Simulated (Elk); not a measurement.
## SrMoO3: moments or none

Aim: find out whether SrMoO3 carries moments when they start parallel, and what they gain.

Main program and level: Elk 11.2.3 (patched build); PBE with U = 2.50 eV, J = 0.50 eV on Mo d (around mean field); all-electron APW+lo, Dirac cores, scalar-relativistic bands.

### 1. Starting point

The structure is cubic, space group Pm-3m (No. 221). Conventional cell: a = 4.081 Å, b = 4.081 Å, c = 4.081 Å, α = 90.00°, β = 90.00°, γ = 90.00°. Nearest to Sr lie 12 O at 2.89 Å. Nearest to Mo lie 6 O at 2.04 Å. O has 2 Mo at 2.04 Å and 4 Sr at 2.89 Å nearest. Farther neighbours and most contacts between anions are not listed.

Structure file:

```cif
data_structure
_symmetry_space_group_name_H-M 'Pm-3m'
_symmetry_Int_Tables_number 221
_cell_length_a 4.0806
_cell_length_b 4.0806
_cell_length_c 4.0806
_cell_angle_alpha 90.000
_cell_angle_beta 90.000
_cell_angle_gamma 90.000
_cell_volume 67.95
loop_
_atom_site_label
_atom_site_type_symbol
_atom_site_symmetry_multiplicity
_atom_site_Wyckoff_symbol
_atom_site_fract_x
_atom_site_fract_y
_atom_site_fract_z
_atom_site_occupancy
Sr1 Sr 1 b 0.50000 0.50000 0.50000 1
Mo1 Mo 1 a 0.00000 0.00000 0.00000 1
O1 O 3 d 0.50000 0.00000 0.00000 1
```

The cell comes from a database of computed structures and need not be the stable phase.

### 2. Start 1: ferro +

Parallel moments need no larger cell; this start tests for a ferromagnetic state only. A Hubbard term is added for the open shell, at a value in common use.

The last three numbers of an atom's line are a seed field in its sphere. It points against the wanted moment and shrinks by the factor reducebf each loop.

Input file elk.in:

```
tasks
  0
  33
  73

xctype
  20

rgkmax
  7.0

nempty
  14

swidth
  0.003

reducebf
  0.6

epsengy
  1e-05

maxscl
  100

lmaxi
  2

spinpol
  .true.

sppath
  './'

avec
  7.71117673990 0.00000000000 0.00000000000
  0.00000000000 7.71117673990 0.00000000000
  0.00000000000 0.00000000000 7.71117673990

atoms
  3
  'Sr.in'
  1
  0.5000000000 0.5000000000 0.5000000000   0.000000 0.000000 0.000000
  'Mo.in'
  1
  0.0000000000 0.0000000000 0.0000000000   0.000000 0.000000 -0.200000
  'O.in'
  3
  0.5000000000 0.0000000000 0.0000000000   0.000000 0.000000 0.000000
  0.0000000000 0.5000000000 0.0000000000   0.000000 0.000000 0.000000
  0.0000000000 0.0000000000 0.5000000000   0.000000 0.000000 0.000000

ngridk
  6 6 6

dft+u
  2 1
  2 2 0.091873 0.018375

plot3d
  0 0 0
  1 0 0
  0 1 0
  0 0 1
  21 21 21
```

On the command line:

```bash
> OMP_NUM_THREADS=2 elk
```

Numbers of over 12 decimals in the logs are rounded to 6 here.

Log:

```text
Warning(gndstate): forces or DFT+U at lmaxo under 8 : 6
  [figures from our tests cut]: type lmaxo 8 and lmaxapw 10

--- INFO.OUT ---
┌─────────────────────────┐
│ Elk code version 11.2.3 │
└─────────────────────────┘

All units are atomic (Hartree, Bohr, etc.)

┌─────────────────────────────────────────────────┐
│ Ground-state run starting from atomic densities │
└─────────────────────────────────────────────────┘

Lattice vectors :
   7.711176740       0.000000000       0.000000000
   0.000000000       7.711176740       0.000000000
   0.000000000       0.000000000       7.711176740

Reciprocal lattice vectors :
  0.8148153672       0.000000000       0.000000000
   0.000000000      0.8148153672       0.000000000
   0.000000000       0.000000000      0.8148153672

Unit cell volume      :    458.5238938
Brillouin zone volume :   0.5409755453

Muffin-tin inner radius fraction :   0.1000000000E-01

Nuclei treated as point charges

Species : 1 (Sr)
 parameters loaded from : Sr.in
 name : strontium
 nuclear charge    :   -38.00000000
 electronic charge :    38.00000000
 atomic mass :    159721.4892
 muffin-tin radius :    2.600000000
 number of radial points in muffin-tin :   1193
 inner part over the whole radius :   0.9909106339E-02
 number on inner part of muffin-tin    :    847
 approximate nuclear radius :   0.8067967193E-04
 number of mesh points to nuclear radius :    415
 atomic positions (lattice), magnetic fields (Cartesian) :
  1 :   0.00000000  0.00000000  0.00000000    0.00000000  0.00000000  0.00000000

Species : 2 (Mo)
 parameters loaded from : Mo.in
 name : molybdenum
 nuclear charge    :   -42.00000000
 electronic charge :    42.00000000
 atomic mass :    174887.9214
 muffin-tin radius :    2.248756764
 number of radial points in muffin-tin :   1193
 inner part over the whole radius :   0.9919910162E-02
 number on inner part of muffin-tin    :    845
 approximate nuclear radius :   0.8334154960E-04
 number of mesh points to nuclear radius :    423
 atomic positions (lattice), magnetic fields (Cartesian) :
  1 :   0.50000000  0.50000000  0.50000000    0.00000000  0.00000000 -0.20000000

Species : 3 (O)
 parameters loaded from : O.in
 name : oxygen
 nuclear charge    :   -8.000000000
 electronic charge :    8.000000000
 atomic mass :    29165.12205
 muffin-tin radius :    1.556831606
 number of radial points in muffin-tin :    593
 inner part over the whole radius :   0.9918828045E-02
 number on inner part of muffin-tin    :    406
 approximate nuclear radius :   0.5115538663E-04
 number of mesh points to nuclear radius :    175
 atomic positions (lattice), magnetic fields (Cartesian) :
  1 :   0.00000000  0.50000000  0.50000000    0.00000000  0.00000000  0.00000000
  2 :   0.50000000  0.00000000  0.50000000    0.00000000  0.00000000  0.00000000
  3 :   0.50000000  0.50000000  0.00000000    0.00000000  0.00000000  0.00000000

Total number of atoms per unit cell :    5
Total muffin-tin volume :    168.6731450
 ratio of muffin-tin to unit cell volume :   0.3678611896

Spin treatment :
 spin-polarised
 global magnetic field (Cartesian) :    0.000000000       0.000000000       0.000000000
 collinear magnetisation in z-direction

Number of Bravais lattice symmetries :   48
Number of crystal symmetries         :   48
Crystal has inversion symmetry
Real symmetric eigensolver will be used

k-point grid :      6     6     6
k-point offset :    0.000000000       0.000000000       0.000000000
k-point set is reduced with full crystal symmetry group
Total number of k-points :       20

Muffin-tin radius times maximum |G+k| :    7.000000000
 using average radius
Maximum |G+k| for APW functions       :    3.676759638
Maximum (1/2)|G+k|²                   :    6.759280718
Maximum |G| for potential and density :    12.00000000
Constant for pseudocharge density :    8
 order of it for each species :   15  15  15
 order of it for pair densities of each species (exact exchange by exxq0 0: 15) :   15  14   5
Radial integration step length :    1

G-vector grid sizes :     30    30    30
Number of G-vectors :    13301

Maximum angular momentum used for
 APW functions            :    8
 outer part of muffin-tin :    6
 inner part of muffin-tin :    2

Total nuclear charge    :   -104.0000000
Total core charge       :    62.00000000
Total valence charge    :    42.00000000
Total excess charge     :    0.000000000
Total electronic charge :    104.0000000

Effective Wigner radius, rₛ :    1.017216371

Number of empty states         :     70
Total number of valence states :    184
Total number of core states    :     62

Third-order local-orbitals added for an l without core states : T
Total number of local-orbitals :     50

Exchange-correlation functional :     20     0     0
 Perdew-Burke-Ernzerhof, Phys. Rev. Lett. 77, 3865 (1996)
 gradient requirement :    1
 generalised gradient approximation (GGA)

DFT+U calculation
 around mean field (AMF)
 see Phys. Rev. B 49, 14211 (1994)
 species : 2 (Mo), l = 2, U =   0.09187300, J =   0.01837500

Smearing type :    3
 Fermi-Dirac
Smearing width :   0.3000000000E-02
Effective electronic temperature (K) :    947.3250744

Mixing type :    3
 Broyden mixing, J. Phys. A: Math. Gen. 17, L317 (1984)

Kohn-Sham potential initialised from atomic data

┌──────────────────────────────┐
│ Self-consistent loop started │
└──────────────────────────────┘

┌─────────────────┐
│ Loop number : 1 │
└─────────────────┘

Energies :
 Fermi                       :     0.237624
 sum of occupied eigenvalues :     -4401.2816632800
 electron kinetic            :      7696.3641785526
 core electron kinetic       :      7505.9668840512
 Coulomb                     :     -14897.421089973
 Coulomb potential           :     -11769.635920601
 nuclear-nuclear             :     -887.42578297333
 electron-nuclear            :     -16268.099398556
 Hartree                     :      2258.1040915563
 Madelung                    :     -9012.6031296720
 xc potential                :     -327.96791016066
 xc effective B-field        :    -0.28883516816023E-01
 external B-field            :      0.000000
 exchange                    :     -250.28047938588
 correlation                 :     -4.885998
 DFT+U                       :     0.41566471358956E-02
 electron entropic           :    -0.21147959466145E-02
 total energy                :     -7456.2213471622
 (external B-field energy excluded from total)

Density of states at Fermi energy :    71.09952767
 (states/Hartree/unit cell)

Estimated indirect band gap :   0.4367681834E-02
 from k-point 15 to k-point 6
Estimated direct band gap   :   0.6976825462E-02
 at k-point 6

Charges :
 core                        :    62.00000000
[...]
total moment                :    1.395514794

┌─────────────────┐
│ Loop number : 2 │
└─────────────────┘

Energies :
 Fermi                       :     0.233562
 sum of occupied eigenvalues :     -4401.3150086756
 electron kinetic            :      7694.9038719403
 core electron kinetic       :      7504.8067028948
 Coulomb                     :     -14897.644457113
 Coulomb potential           :     -11769.273726921
 nuclear-nuclear             :     -887.42578297333
 electron-nuclear            :     -16268.915142550
 Hartree                     :      2258.6964684101
 Madelung                    :     -9013.0075936526
 xc potential                :     -326.88369174696
 xc effective B-field        :    -0.38743385946696E-01
 external B-field            :      0.000000
 exchange                    :     -250.29101991844
 correlation                 :     -4.885511
 DFT+U                       :     0.54910156991574E-02
 electron entropic           :    -0.17963861293483E-02
 total energy                :     -7457.9134210431
 (external B-field energy excluded from total)

Density of states at Fermi energy :    58.52802146
 (states/Hartree/unit cell)

Estimated indirect band gap :   0.1794713146E-03
 from k-point 9 to k-point 10
Estimated direct band gap   :   0.1250802407E-02
 at k-point 5

Charges :
 core                        :    62.00000000
 valence                     :    42.00000000
 interstitial                :    7.206945640
 muffin-tins (core leakage)
  species : 1 (Sr)
   atom 1                    :    35.80286304     (  0.2878063638E-04)
  species : 2 (Mo)
   atom 1                    :    38.35489310     (  0.5157830536E-05)
  species : 3 (O)
   atom 1                    :    7.545099406     ( -0.8545166663E-07)
   atom 2                    :    7.545099406     ( -0.8545166663E-07)
   atom 3                    :    7.545099406     ( -0.8545166663E-07)
 total in muffin-tins        :    96.79305436
 total calculated charge     :    103.9989812
 total charge                :    104.0000000
 error                       :   0.1018839650E-02

Moments :
 interstitial                :   0.3708680965
 muffin-tins
  species : 1 (Sr)
   atom 1                    :   0.1342183019E-01
  species : 2 (Mo)
   atom 1                    :    1.158820186
  species : 3 (O)
   atom 1                    :   0.2650597071E-01
   atom 2                    :   0.2650597071E-01
   atom 3                    :   0.2650597071E-01
 total in muffin-tins        :    1.251759929
 total moment                :    1.622628025

RMS change in Kohn-Sham potential (target) :    2.107177048     (  0.1000000000E-05)
Absolute change in total energy (target)   :    1.692073881     (  0.1000000000E-04)

[... loops 3 to 24 left out ...]

┌──────────────────┐
│ Loop number : 25 │
└──────────────────┘

Energies :
 Fermi                       :     0.334279
 sum of occupied eigenvalues :     -4391.6714240169
 electron kinetic            :      7698.7127949099
 core electron kinetic       :      7505.5492124157
 Coulomb                     :     -14899.370942300
 Coulomb potential           :     -11758.825300500
 nuclear-nuclear             :     -887.42578297333
 electron-nuclear            :     -16282.691968274
 Hartree                     :      2270.7468089473
 Madelung                    :     -9019.9582920499
 xc potential                :     -331.55608746223
 xc effective B-field        :    -0.28307208793417E-02
 external B-field            :      0.000000
 exchange                    :     -249.83392779766
 correlation                 :     -4.912522
 DFT+U                       :     0.18366798683942E-02
 electron entropic           :    -0.20285934079060E-02
 total energy                :     -7455.4047888485
 (external B-field energy excluded from total)

Density of states at Fermi energy :    71.23563973
 (states/Hartree/unit cell)

Estimated indirect band gap :   0.1523287443E-02
 from k-point 8 to k-point 6
Estimated direct band gap   :   0.4327203432E-02
 at k-point 6

Charges :
 core                        :    62.00000000
 valence                     :    42.00000000
 interstitial                :    7.742905072
 muffin-tins (core leakage)
  species : 1 (Sr)
   atom 1                    :    35.91189365     (  0.2800038980E-04)
  species : 2 (Mo)
   atom 1                    :    39.31868349     (  0.4757237296E-05)
  species : 3 (O)
   atom 1                    :    7.008839261     ( -0.8074781066E-07)
   atom 2                    :    7.008839261     ( -0.8074781066E-07)
   atom 3                    :    7.008839261     ( -0.8074781066E-07)
 total in muffin-tins        :    96.25709493
 total calculated charge     :    103.9992019
 total charge                :    104.0000000
 error                       :   0.7980754062E-03

Moments :
 interstitial                :   0.7022363265E-01
 muffin-tins
  species : 1 (Sr)
   atom 1                    :  -0.2748385769E-03
  species : 2 (Mo)
   atom 1                    :   0.3275437456
  species : 3 (O)
   atom 1                    :   0.2333845144E-01
   atom 2                    :   0.2333845144E-01
   atom 3                    :   0.2333845144E-01
 total in muffin-tins        :   0.3972842613
 total moment                :   0.4675078939

RMS change in Kohn-Sham potential (target) :   0.3563263382E-06 (  0.1000000000E-05)
Absolute change in total energy (target)   :   0.5059281648E-05 (  0.1000000000E-04)

Convergence targets achieved

┌──────────────────┐
│ Loop number : 26 │
└──────────────────┘

Energies :
 Fermi                       :     0.334279
 sum of occupied eigenvalues :     -4391.6714337332
 electron kinetic            :      7698.7127891587
 core electron kinetic       :      7505.5492030695
 Coulomb                     :     -14899.370946478
 Coulomb potential           :     -11758.825294901
 nuclear-nuclear             :     -887.42578297333
 electron-nuclear            :     -16282.691982787
 Hartree                     :      2270.7468192822
 Madelung                    :     -9019.9582990279
 xc potential                :     -331.55609700229
 xc effective B-field        :    -0.28309553797383E-02
 external B-field            :      0.000000
 exchange                    :     -249.83392790703
 correlation                 :     -4.912522
 DFT+U                       :     0.18366934558712E-02
 electron entropic           :    -0.20285457444699E-02
 total energy                :     -7455.4047988287
 (external B-field energy excluded from total)

Density of states at Fermi energy :    71.23421631
 (states/Hartree/unit cell)

Estimated indirect band gap :   0.1523284706E-02
 from k-point 8 to k-point 6
Estimated direct band gap   :   0.4327188707E-02
 at k-point 6

Charges :
 core                        :    62.00000000
 valence                     :    42.00000000
 interstitial                :    7.742905364
 muffin-tins (core leakage)
  species : 1 (Sr)
   atom 1                    :    35.91189375     (  0.2800038832E-04)
  species : 2 (Mo)
   atom 1                    :    39.31868388     (  0.4757237555E-05)
  species : 3 (O)
   atom 1                    :    7.008839005     ( -0.8074789193E-07)
   atom 2                    :    7.008839005     ( -0.8074789193E-07)
   atom 3                    :    7.008839005     ( -0.8074789193E-07)
 total in muffin-tins        :    96.25709464
 total calculated charge     :    103.9992019
 total charge                :    104.0000000
 error                       :   0.7980749413E-03

Moments :
 interstitial                :   0.7022254676E-01
 muffin-tins
  species : 1 (Sr)
   atom 1                    :  -0.2751760133E-03
  species : 2 (Mo)
   atom 1                    :   0.3275607555
  species : 3 (O)
   atom 1                    :   0.2333780622E-01
   atom 2                    :   0.2333780622E-01
   atom 3                    :   0.2333780622E-01
 total in muffin-tins        :   0.3972989982
 total moment                :   0.4675215449

┌──────────────────────────────┐
│ Self-consistent loop stopped │
└──────────────────────────────┘

Warning : forces or DFT+U at lmaxo under 8 : 6

Wrote STATE.OUT
```

Wall time 15 min (2 threads of Intel Xeon Platinum 8259CL at 2.50GHz (Skylake/Cascade Lake), shared host); peak memory 0.24 GiB.

Spin moment in the muffin-tin sphere by atom:

```
atom  spin moment in the muffin-tin sphere (μB)
 Sr1                                      0.000
 Mo2                                      0.328
  O3                                      0.023
  O4                                      0.023
  O5                                      0.023
```

Numbers from this step:

```yaml
density_of_states_at_the_fermi_level: 2.618 states/eV/cell
moment_between_the_spheres: 0.07022 μB
magnetization: 0.4675 μB
final_state: ferromagnetic
```

After 26 cycles the largest moment stands at 0.328 μB.

(Continued in part 2 of 2.)

[Logs and program files are shortened in this print: banners, set-up blocks, solver, clock and traceback lines can be left out without a mark of their own.]

[Logs are printed without paths, hosts, clocks, repeated set-up lines and the standing remarks that a program may print on its own settings, such as how far it seeks lower states.]

[Hosts, paths, dates, database ids (printed as entryN), source tags and the programs' standing remarks are cut or masked in the printed files.]

[Where a cell is said to come from a database of computed structures, the database is the Materials Project.]
